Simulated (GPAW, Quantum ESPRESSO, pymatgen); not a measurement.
**FeAs2 (Lollingite): is the PBEsol cell converged?**

The experiment: a structure determination of FeAs2 (Lollingite) (Acta Chemica Scandinavica A 28 996 1974; from the Crystallography Open Database) gives coordinates of symmetry Pnnm and, in the standard setting, a = 5.3012 Å, b = 5.9858 Å, c = 2.8822 Å; the temperature isn't stated. Of 1 other database entry left by a screen for date, conditions and known doubts (one for each paper, copies merged, outliers from papers on other subjects dropped), 1 agrees within 0.3 % on the edges; its volume differs by -0.1 %. The paper may order the axes otherwise. The runs start from another database entry of the same phase, not among these (a = 5.2684 Å, b = 5.9631 Å, c = 2.9007 Å). The calculations give a static lattice, without the thermal and zero-point expansion that the measured cell holds, so a cell somewhat smaller than measured can be the better one. Before PBEsol is judged against this, how far do numerical settings move its result?

Program: Quantum ESPRESSO 7.5. Level of theory: plane-wave DFT, scalar-relativistic, without spin-orbit coupling; levels PBEsol, program as each step says. Results are calculated unless marked as measured.

## (1) The starting structure

The structure is orthorhombic, space group Pnnm (No. 58). The conventional cell has a = 5.268 Å, b = 5.963 Å, c = 2.901 Å, α = 90.00°, β = 90.00°, γ = 90.00°. Nearest to Fe lie 6 As at 2.36 to 2.38 Å. Nearest to As lie 3 Fe at 2.36 to 2.38 Å and 1 As at 2.47 Å. Farther neighbours are not listed.

## (2) PBEsol, the base run (Quantum ESPRESSO, GBRV 1.5 ultrasoft)

The work starts with PBEsol at the base settings of this series. The cutoff is 544 eV.

pw.in reads:

```
&control
  calculation = 'vc-relax'
  pseudo_dir = './'
  outdir = './tmp'
  disk_io = 'none'
  tstress = .true.
  tprnfor = .true.
  forc_conv_thr = 3.89e-04
  etot_conv_thr = 1.0e-4
  nstep = 60
/
&system
  ibrav = 0
  nat = 6
  ntyp = 2
  ecutwfc = 40
  ecutrho = 240
  occupations = 'smearing'
  smearing = 'fd'
  degauss = 0.00367
  nspin = 2
  starting_magnetization(1) = 0.60
/
&electrons
  conv_thr = 3.0e-08
  mixing_beta = 0.4
  electron_maxstep = 120
/
&ions
/
&cell
  press_conv_thr = 0.15
/
ATOMIC_SPECIES
  Fe 55.845 fe_pbesol_v1.5.uspp.F.UPF
  As 74.922 as_pbesol_v1.uspp.F.UPF
CELL_PARAMETERS angstrom
  5.26840000 0.00000000 0.00000000
  0.00000000 5.96310000 0.00000000
  0.00000000 0.00000000 2.90070000
ATOMIC_POSITIONS crystal
  Fe 0.00000000 0.00000000 0.00000000
  Fe 0.50000000 0.50000000 0.50000000
  As 0.17660000 0.36380000 0.00000000
  As 0.82340000 0.63620000 0.00000000
  As 0.67660000 0.13620000 0.50000000
  As 0.32340000 0.86380000 0.50000000
K_POINTS automatic
  6 6 11 0 0 0
```

Launch:

```
$ OMP_NUM_THREADS=1 mpirun -n 8 pw.x -nk 8 -in pw.in > pw.x.log
```

Log:

```text
Program PWSCF v.7.5 starts

     This program is part of the open-source Quantum ESPRESSO suite
     for quantum simulation of materials; please cite
         "P. Giannozzi et al., J. Phys.:Condens. Matter 21 395502 (2009);
         "P. Giannozzi et al., J. Phys.:Condens. Matter 29 465901 (2017);
         "P. Giannozzi et al., J. Chem. Phys. 152 154105 (2020);
          URL
     in publications or presentations arising from this work. More details at

     Parallel version (MPI & OpenMP), running on       8 processor cores
     Number of MPI processes:                 8
     Threads/MPI process:                     1

     MPI processes distributed on     1 nodes
     31473 MiB available memory on the printing compute node when the environment starts

     Current dimensions of program PWSCF are:
     Max number of different atomic species (ntypx) = 10
     Max number of k-points (npk) =  40000
     Max angular momentum in pseudopotentials (lmaxx) =  4
     Message from routine setup:
     using ibrav=0 with symmetry is DISCOURAGED, use correct ibrav instead

     K-points division:     npool     =       8
     Subspace diagonalization in iterative solution of the eigenvalue problem:
     a serial algorithm will be used

     G-vector sticks info
     --------------------
     sticks:   dense  smooth     PW     G-vecs:    dense   smooth      PW
     Sum        2139    1429    439                38585    20987    3547

     Using Slab Decomposition

     bravais-lattice index     =            0
     lattice parameter (alat)  =       9.9558  a.u.
     unit-cell volume          =     614.9648 (a.u.)^3
     number of atoms/cell      =            6
     number of atomic types    =            2
     number of electrons       =        52.00
     number of Kohn-Sham states=           31
     kinetic-energy cutoff     =      40.0000  Ry
     charge density cutoff     =     240.0000  Ry
     scf convergence threshold =      3.0E-08
     mixing beta               =       0.4000
     number of iterations used =            8  plain     mixing
     energy convergence thresh.=      1.0E-04
     force convergence thresh. =      3.9E-04
     press convergence thresh. =      1.5E-01
     Exchange-correlation= SLA  PW   PSX  PSC
                           (   1   4  10   8   0   0   0)
     nstep                     =           60

     celldm(1)=   9.955833  celldm(2)=   0.000000  celldm(3)=   0.000000
     celldm(4)=   0.000000  celldm(5)=   0.000000  celldm(6)=   0.000000

     crystal axes: (cart. coord. in units of alat)
               a(1) = (   1.000000   0.000000   0.000000 )
               a(2) = (   0.000000   1.131862   0.000000 )
               a(3) = (   0.000000   0.000000   0.550585 )

     reciprocal axes: (cart. coord. in units 2 pi/alat)
               b(1) = (  1.000000  0.000000  0.000000 )
               b(2) = (  0.000000  0.883500  0.000000 )
               b(3) = (  0.000000  0.000000  1.816251 )

     PseudoPot. # 1 for Fe read from file:
     ./fe_pbesol_v1.5.uspp.F.UPF
     Pseudo is Ultrasoft + core correction, Zval = 16.0
     Generated by new atomic code, or converted to UPF format
     Using radial grid of  861 points,  6 beta functions with:
                l(1) =   0
                l(2) =   0
                l(3) =   1
                l(4) =   1
                l(5) =   2
                l(6) =   2
     Q(r) pseudized with  8 coefficients,  rinner =    1.000   1.000   1.000
                                                       1.000   1.000

     PseudoPot. # 2 for As read from file:
     ./as_pbesol_v1.uspp.F.UPF
     Pseudo is Ultrasoft + core correction, Zval =  5.0
     Generated by new atomic code, or converted to UPF format
     Using radial grid of  875 points,  6 beta functions with:
                l(1) =   0
                l(2) =   0
                l(3) =   1
                l(4) =   1
[...]
Q(r) pseudized with  8 coefficients,  rinner =    1.300   1.300   1.300
                                                       1.300   1.300

     atomic species   valence    mass     pseudopotential
     Fe               16.00    55.84500     Fe( 1.00)
     As                5.00    74.92200     As( 1.00)

     Starting magnetic structure
     atomic species   magnetization
     Fe              0.600
     As              0.000

      8 Sym. Ops., with inversion, found ( 4 have fractional translation)

   Cartesian axes

     site n.     atom                  positions (alat units)
         1        Fe     tau(   1) = (   0.0000000   0.0000000   0.0000000  )
         2        Fe     tau(   2) = (   0.5000000   0.5659308   0.2752923  )
         3        As     tau(   3) = (   0.1766000   0.4117713   0.0000000  )
         4        As     tau(   4) = (   0.8234000   0.7200904   0.0000000  )
         5        As     tau(   5) = (   0.6766000   0.1541596   0.2752923  )
         6        As     tau(   6) = (   0.3234000   0.9777021   0.2752923  )

     number of k points=    96  Fermi-Dirac smearing, width (Ry)=  0.0037
     [... k-point list left out ...]

     Dense  grid:    38585 G-vectors     FFT dimensions: (  50,  60,  30)

     Smooth grid:    20987 G-vectors     FFT dimensions: (  48,  48,  24)

[...]
Starting magnetic structure
     atomic species   magnetization
     Fe             -0.000
     As              0.000

      8 Sym. Ops., with inversion, found ( 4 have fractional translation)

   Cartesian axes

     site n.     atom                  positions (alat units)
         1        Fe     tau(   1) = (   0.0000000   0.0000000   0.0000000  )
         2        Fe     tau(   2) = (   0.4986558   0.5616868   0.2702064  )
         3        As     tau(   3) = (   0.1788590   0.4047443  -0.0000000  )
         4        As     tau(   4) = (   0.8184526   0.7186293  -0.0000000  )
         5        As     tau(   5) = (   0.6775148   0.1569425   0.2702064  )
         6        As     tau(   6) = (   0.3197968   0.9664310   0.2702064  )

     number of k points=    96  Fermi-Dirac smearing, width (Ry)=  0.0037
     [... k-point list left out ...]

     Dense  grid:    37517 G-vectors     FFT dimensions: (  50,  60,  30)

     Smooth grid:    20359 G-vectors     FFT dimensions: (  40,  48,  24)

     Estimated max dynamical RAM per process >      92.61 MB

     Estimated total dynamical RAM >     612.69 MB

     Check: negative core charge=   -0.000007
     Generating pointlists ...

     Initial potential from superposition of free atoms

     starting charge      49.9991, renormalised to      52.0000
     Starting wfcs are   42 randomized atomic wfcs

[...]
per-process dynamical memory:    70.9 Mb

     Self-consistent Calculation

[...]
c_bands:  1 eigenvalues not converged
     c_bands:  1 eigenvalues not converged
     c_bands:  1 eigenvalues not converged
     c_bands:  1 eigenvalues not converged
     c_bands:  1 eigenvalues not converged
     c_bands:  1 eigenvalues not converged
     c_bands:  1 eigenvalues not converged
[...]
c_bands:  1 eigenvalues not converged
[...]
total energy              =    -660.46715245 Ry
[...]
iteration #  8     ecut=    40.00 Ry     beta= 0.40
     Davidson diagonalization with overlap
     ethr =  3.95E-08,  avg # of iterations =  4.0

     total cpu time spent up to now is      456.0 secs

     total energy              =    -660.46715615 Ry
     estimated scf accuracy    <       0.00004187 Ry

     total magnetization       =    -0.00 Bohr mag/cell
     absolute magnetization    =     0.00 Bohr mag/cell

     iteration #  9     ecut=    40.00 Ry     beta= 0.40
     Davidson diagonalization with overlap
     ethr =  3.95E-08,  avg # of iterations =  2.4

     total cpu time spent up to now is      459.3 secs

     total energy              =    -660.46716157 Ry
     estimated scf accuracy    <       0.00000008 Ry

     total magnetization       =    -0.00 Bohr mag/cell
     absolute magnetization    =     0.00 Bohr mag/cell

     iteration # 10     ecut=    40.00 Ry     beta= 0.40
     Davidson diagonalization with overlap
     ethr =  1.50E-10,  avg # of iterations = 10.0

     total cpu time spent up to now is      468.9 secs

     total energy              =    -660.46716214 Ry
     estimated scf accuracy    <       0.00000024 Ry

     total magnetization       =    -0.00 Bohr mag/cell
     absolute magnetization    =     0.00 Bohr mag/cell

     iteration # 11     ecut=    40.00 Ry     beta= 0.40
     Davidson diagonalization with overlap
     ethr =  1.50E-10,  avg # of iterations =  3.2

     total cpu time spent up to now is      472.4 secs

     total energy              =    -660.46716216 Ry
     estimated scf accuracy    <          2.1E-09 Ry

     total magnetization       =    -0.00 Bohr mag/cell
     absolute magnetization    =     0.00 Bohr mag/cell

     iteration # 12     ecut=    40.00 Ry     beta= 0.40
     Davidson diagonalization with overlap
     ethr =  3.99E-12,  avg # of iterations =  4.1

     Magnetic moment per site  (integrated on atomic sphere of radius R)
[...]
atom   2 (R=0.183)  charge= 14.2604  magn= -0.0000
     atom   3 (R=0.183)  charge=  2.4092  magn=  0.0000
     atom   4 (R=0.183)  charge=  2.4092  magn=  0.0000
     atom   5 (R=0.183)  charge=  2.4092  magn=  0.0000
     atom   6 (R=0.183)  charge=  2.4092  magn=  0.0000

     total cpu time spent up to now is      476.2 secs

     End of self-consistent calculation
     [... eigenvalues left out ...]
     the Fermi energy is    12.1000 ev

!    total energy              =    -660.46716216 Ry
     estimated scf accuracy    <          2.0E-10 Ry
     smearing contrib. (-TS)   =      -0.00016590 Ry
     internal energy E=F+TS    =    -660.46699627 Ry

     The total energy is F=E-TS. E is the sum of the following terms:
     one-electron contribution =    -372.44139537 Ry
     hartree contribution      =     212.72022220 Ry
     xc contribution           =    -183.38247420 Ry
     ewald contribution        =    -317.36334889 Ry

     total magnetization       =    -0.00 Bohr mag/cell
     absolute magnetization    =     0.00 Bohr mag/cell

     convergence has been achieved in  12 iterations

     Forces acting on atoms (cartesian axes, Ry/au):

[...]
atom    2 type  1   force =     0.00000000    0.00000000   -0.00000000
     atom    3 type  2   force =    -0.00000001   -0.00000716    0.00000000
     atom    4 type  2   force =     0.00000001    0.00000716    0.00000000
     atom    5 type  2   force =    -0.00000001    0.00000716   -0.00000000
     atom    6 type  2   force =     0.00000001   -0.00000716   -0.00000000

     Total force =     0.000014     Total SCF correction =     0.000002
     SCF correction compared to forces is large: reduce conv_thr to get better values

     Computing stress (Cartesian axis) and pressure

          total   stress  (Ry/bohr**3)                   (kbar)     P=        0.24
   0.00000125   0.00000000   0.00000000            0.18        0.00        0.00
   0.00000000   0.00000160   0.00000000            0.00        0.24        0.00
   0.00000000   0.00000000   0.00000202            0.00        0.00        0.30

     Message from routine punch:
     Nothing written, as per user request (disk_io='none')

     [... timings left out ...]
=------------------------------------------------------------------------------=
   JOB DONE.
=------------------------------------------------------------------------------=
```

Run time: 8 min. Hardware: 8 MPI ranks of Arm Neoverse V1, shared host; peak memory 0.98 GiB.

Relaxation path:

```
step  energy less that of the first step (eV)  largest force (eV/Å)  volume (Å³)
   1                                   0.0000                0.4410        91.13
   2                                  -0.0460                0.2846        89.26
   3                                  -0.0589                0.1129        88.40
   4                                  -0.0610                0.0402        88.39
   5                                  -0.0615                0.0098        88.53
   6                                  -0.0615                0.0059        88.54
   7                                  -0.0615                0.0015        88.55
   8                                  -0.0615                0.0006        88.54
   9                                  -0.0615                0.0000        88.54
  10                                  -0.0615                0.0000        88.54
  11                                  -0.0603                0.0002        88.54
```

```
conventional cell, symmetrised  before  after  change
                         a (Å)   5.268  5.254  -0.3 %
                         b (Å)   5.963  5.918  -0.7 %
                         c (Å)   2.901  2.847  -1.8 %
              volume (Å³/atom)   15.19  14.76  -2.8 %
```

The atoms that moved most (Å, as changes of fractional coordinates times the final cell):

```
atom      dx      dy     dz  length
 As5   0.014   0.021  0.000   0.025
 As3   0.014  -0.021  0.000   0.025
 As4  -0.014   0.021  0.000   0.025
 As6  -0.014  -0.021  0.000   0.025
```

Final coordinates:

```
CELL_PARAMETERS angstrom
5.25424 0.00000 0.00000
0.00000 5.91838 0.00000
0.00000 0.00000 2.84711
ATOMIC_POSITIONS crystal
Fe 0.00000 0.00000 0.00000
Fe 0.50000 0.50000 0.50000
As 0.17934 0.36029 0.00000
As 0.82066 0.63971 0.00000
As 0.67934 0.13971 0.50000
As 0.32066 0.86029 0.50000
```

Quantum ESPRESSO ends a cell relaxation with one calculation on a basis chosen anew, whose energy isn't comparable with those of the walk. The program keeps the symmetry of the start, so no distortion to lower symmetry was tested.

Conventional cell: a = 5.2542 Å (-0.89 %), b = 5.9184 Å (-1.13 %), c = 2.8471 Å (-1.22 %); volume 14.756 Å³ an atom; the starting moments died out.

PBEsol: volume error -3.2 %.

## (3) PBEsol, k-mesh 3×3×6

This run takes the base input with another k-mesh, to see whether the cell has converged in Brillouin-zone sampling.

Edit pw.in of step 2 so:

```diff
@@ -48,2 +48,2 @@
 K_POINTS automatic
-  6 6 11 0 0 0
+  3 3 6 0 0 0
```

Log:

```text
[banner, memory and clock lines left out]
Program PWSCF v.7.5 starts

          URL

     Message from routine setup:
     using ibrav=0 with symmetry is DISCOURAGED, use correct ibrav instead

     G-vector sticks info

     bravais-lattice index     =            0
     lattice parameter (alat)  =       9.9558  a.u.
     unit-cell volume          =     614.9648 (a.u.)^3
     number of atoms/cell      =            6
[...]
Computing stress (Cartesian axis) and pressure

          total   stress  (Ry/bohr**3)                   (kbar)     P=        0.16
[...]
0.00000000   0.00000164   0.00000000            0.00        0.24        0.00
   0.00000000   0.00000000   0.00000130            0.00        0.00        0.19

     Message from routine punch:
     Nothing written, as per user request (disk_io='none')

     [... timings left out ...]
[key lines of the parts left out:]
!    total energy              =    -660.46587727 Ry
total magnetization       =    -0.00 Bohr mag/cell
the Fermi energy is    12.0877 ev
convergence has been achieved in  15 iterations
```

The job ended after 91 s (8 MPI ranks; peak memory 0.8 GiB).

Conventional cell: a = 5.2545 Å (-0.88 %), b = 5.9177 Å (-1.14 %), c = 2.8476 Å (-1.20 %); volume 14.757 Å³ an atom; the starting moments died out.

PBEsol, k-mesh 3×3×6: volume error -3.2 %, against -3.2 % for PBEsol; the edges move by 0.02 % at most.

## (4) PBEsol, no spin

Spin polarisation is switched off, as a check that the run whose moments died equals one without spin.

Edit pw.in of step 3 so:

```diff
@@ -9,3 +9,3 @@
   etot_conv_thr = 1.0e-4
-  nstep = 60
+  nstep = 30
 /
@@ -20,4 +20,2 @@
   degauss = 0.00367
-  nspin = 2
-  starting_magnetization(1) = 0.60
 /
@@ -48,2 +46,2 @@
 K_POINTS automatic
-  3 3 6 0 0 0
+  6 6 11 0 0 0
```

Log:

```text
[banner, memory and clock lines left out]
Program PWSCF v.7.5 starts

          URL

     Message from routine setup:
     using ibrav=0 with symmetry is DISCOURAGED, use correct ibrav instead

     G-vector sticks info

     bravais-lattice index     =            0
     lattice parameter (alat)  =       9.9558  a.u.
     unit-cell volume          =     614.9648 (a.u.)^3
     number of atoms/cell      =            6
[...]
SCF correction compared to forces is large: reduce conv_thr to get better values

     Computing stress (Cartesian axis) and pressure

          total   stress  (Ry/bohr**3)                   (kbar)     P=        0.29
[...]
0.00000000   0.00000192   0.00000000            0.00        0.28        0.00
   0.00000000   0.00000000   0.00000237            0.00        0.00        0.35

     Message from routine punch:
     Nothing written, as per user request (disk_io='none')

     [... timings left out ...]
[key lines of the parts left out:]
!    total energy              =    -660.46717059 Ry
the Fermi energy is    12.1000 ev
convergence has been achieved in  13 iterations
```

Run time: 2.9 min. Hardware: 8 MPI ranks; peak memory 0.8 GiB; 23 min of CPU time.

Conventional cell: a = 5.2542 Å (-0.89 %), b = 5.9184 Å (-1.13 %), c = 2.8471 Å (-1.22 %); volume 14.756 Å³ an atom.

PBEsol, no spin: volume error -3.2 %, against -3.2 % for PBEsol; the edges move by 0.00 % at most, and both runs are without moments.

(Part 1 of 2 ends here.)

[Logs are printed without paths, hosts, clocks, repeated set-up lines and the standing remarks that a program may print on its own settings, such as how far it seeks lower states.]

[Hosts, paths, dates, database ids (printed as entryN), source tags and the programs' standing remarks are cut or masked in the printed files.]

[Quantum ESPRESSO's closing line is left out.]
